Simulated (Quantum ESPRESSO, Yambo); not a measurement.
A convergence test on MgF2 (Sellaite).

```xyz
6
Lattice="4.6250 0.0000 0.0000 0.0000 4.6250 0.0000 0.0000 0.0000 3.0520" Properties=species:S:1:pos:R:3 pbc="T T T"
Mg    0.0000    0.0000    0.0000
Mg    2.3125    2.3125    1.5260
F     1.4014    1.4014    0.0000
F     0.9111    3.7139    1.5260
F     3.2236    3.2236    0.0000
F     3.7139    0.9111    1.5260
```

The cell and positions come from the Crystallography Open Database and are kept as given unless a step says otherwise.

Program: Yambo 5.3.0; PBE start, 4×4×4 mesh, Godby-Needs plasmon pole.

```csv
bands,screening cutoff (eV),gap on the mesh (eV)
92,122.5,11.164
296,122.5,11.122
92,204.1,11.159
```

Question: If the two steps added up, what gap would 296 bands at 204.1 eV give? Do they add up?

From the first row, the second adds −0.042 eV and the third −0.005 eV, so the sum predicts 11.164 −0.042 −0.005 = 11.117 eV. The run gave 11.212 eV, +0.095 eV from that. They don't add up: at the higher cutoff the same bands are worth +0.053 eV. High empty states act through short-wavelength screening, so a band sum at a low cutoff levels off early.

Limits: not at the basis limit; coarse k mesh.

Wall times in the study that this comes from, which may hold more runs than are used here (PBE, MgF2, 6 atoms, cutoff 76 Ry), on shared hosts:

| program | run | k-mesh | bands | hardware | wall time |
| --- | --- | --- | --- | --- | --- |
| Quantum ESPRESSO's pw.x | SCF | 4×4×6 | – | 8 MPI ranks of Arm Neoverse V2 | 9.7 s |
| Quantum ESPRESSO's pw.x | states at fixed density | 4×4×4 | 296 | 8 MPI ranks of Arm Neoverse V2 | 52 s |

Each time is that of one step. Some steps read the files of earlier runs, which need not all be listed here.

[Paths, hosts, dates, memory and timing lines, banners, echoed tables and standing remarks are left out of the program output.]

[Logs are printed without paths, hosts, clocks, repeated set-up lines and the standing remarks that a program may print on its own settings, such as how far it seeks lower states.]

[Runs of the session that timed out or met a known fault of the program may be left out.]

[Hosts, paths, dates, database ids (printed as entryN), source tags and the programs' standing remarks are cut or masked in the printed files.]

[This study's Quantum ESPRESSO runs used version 7.5.]
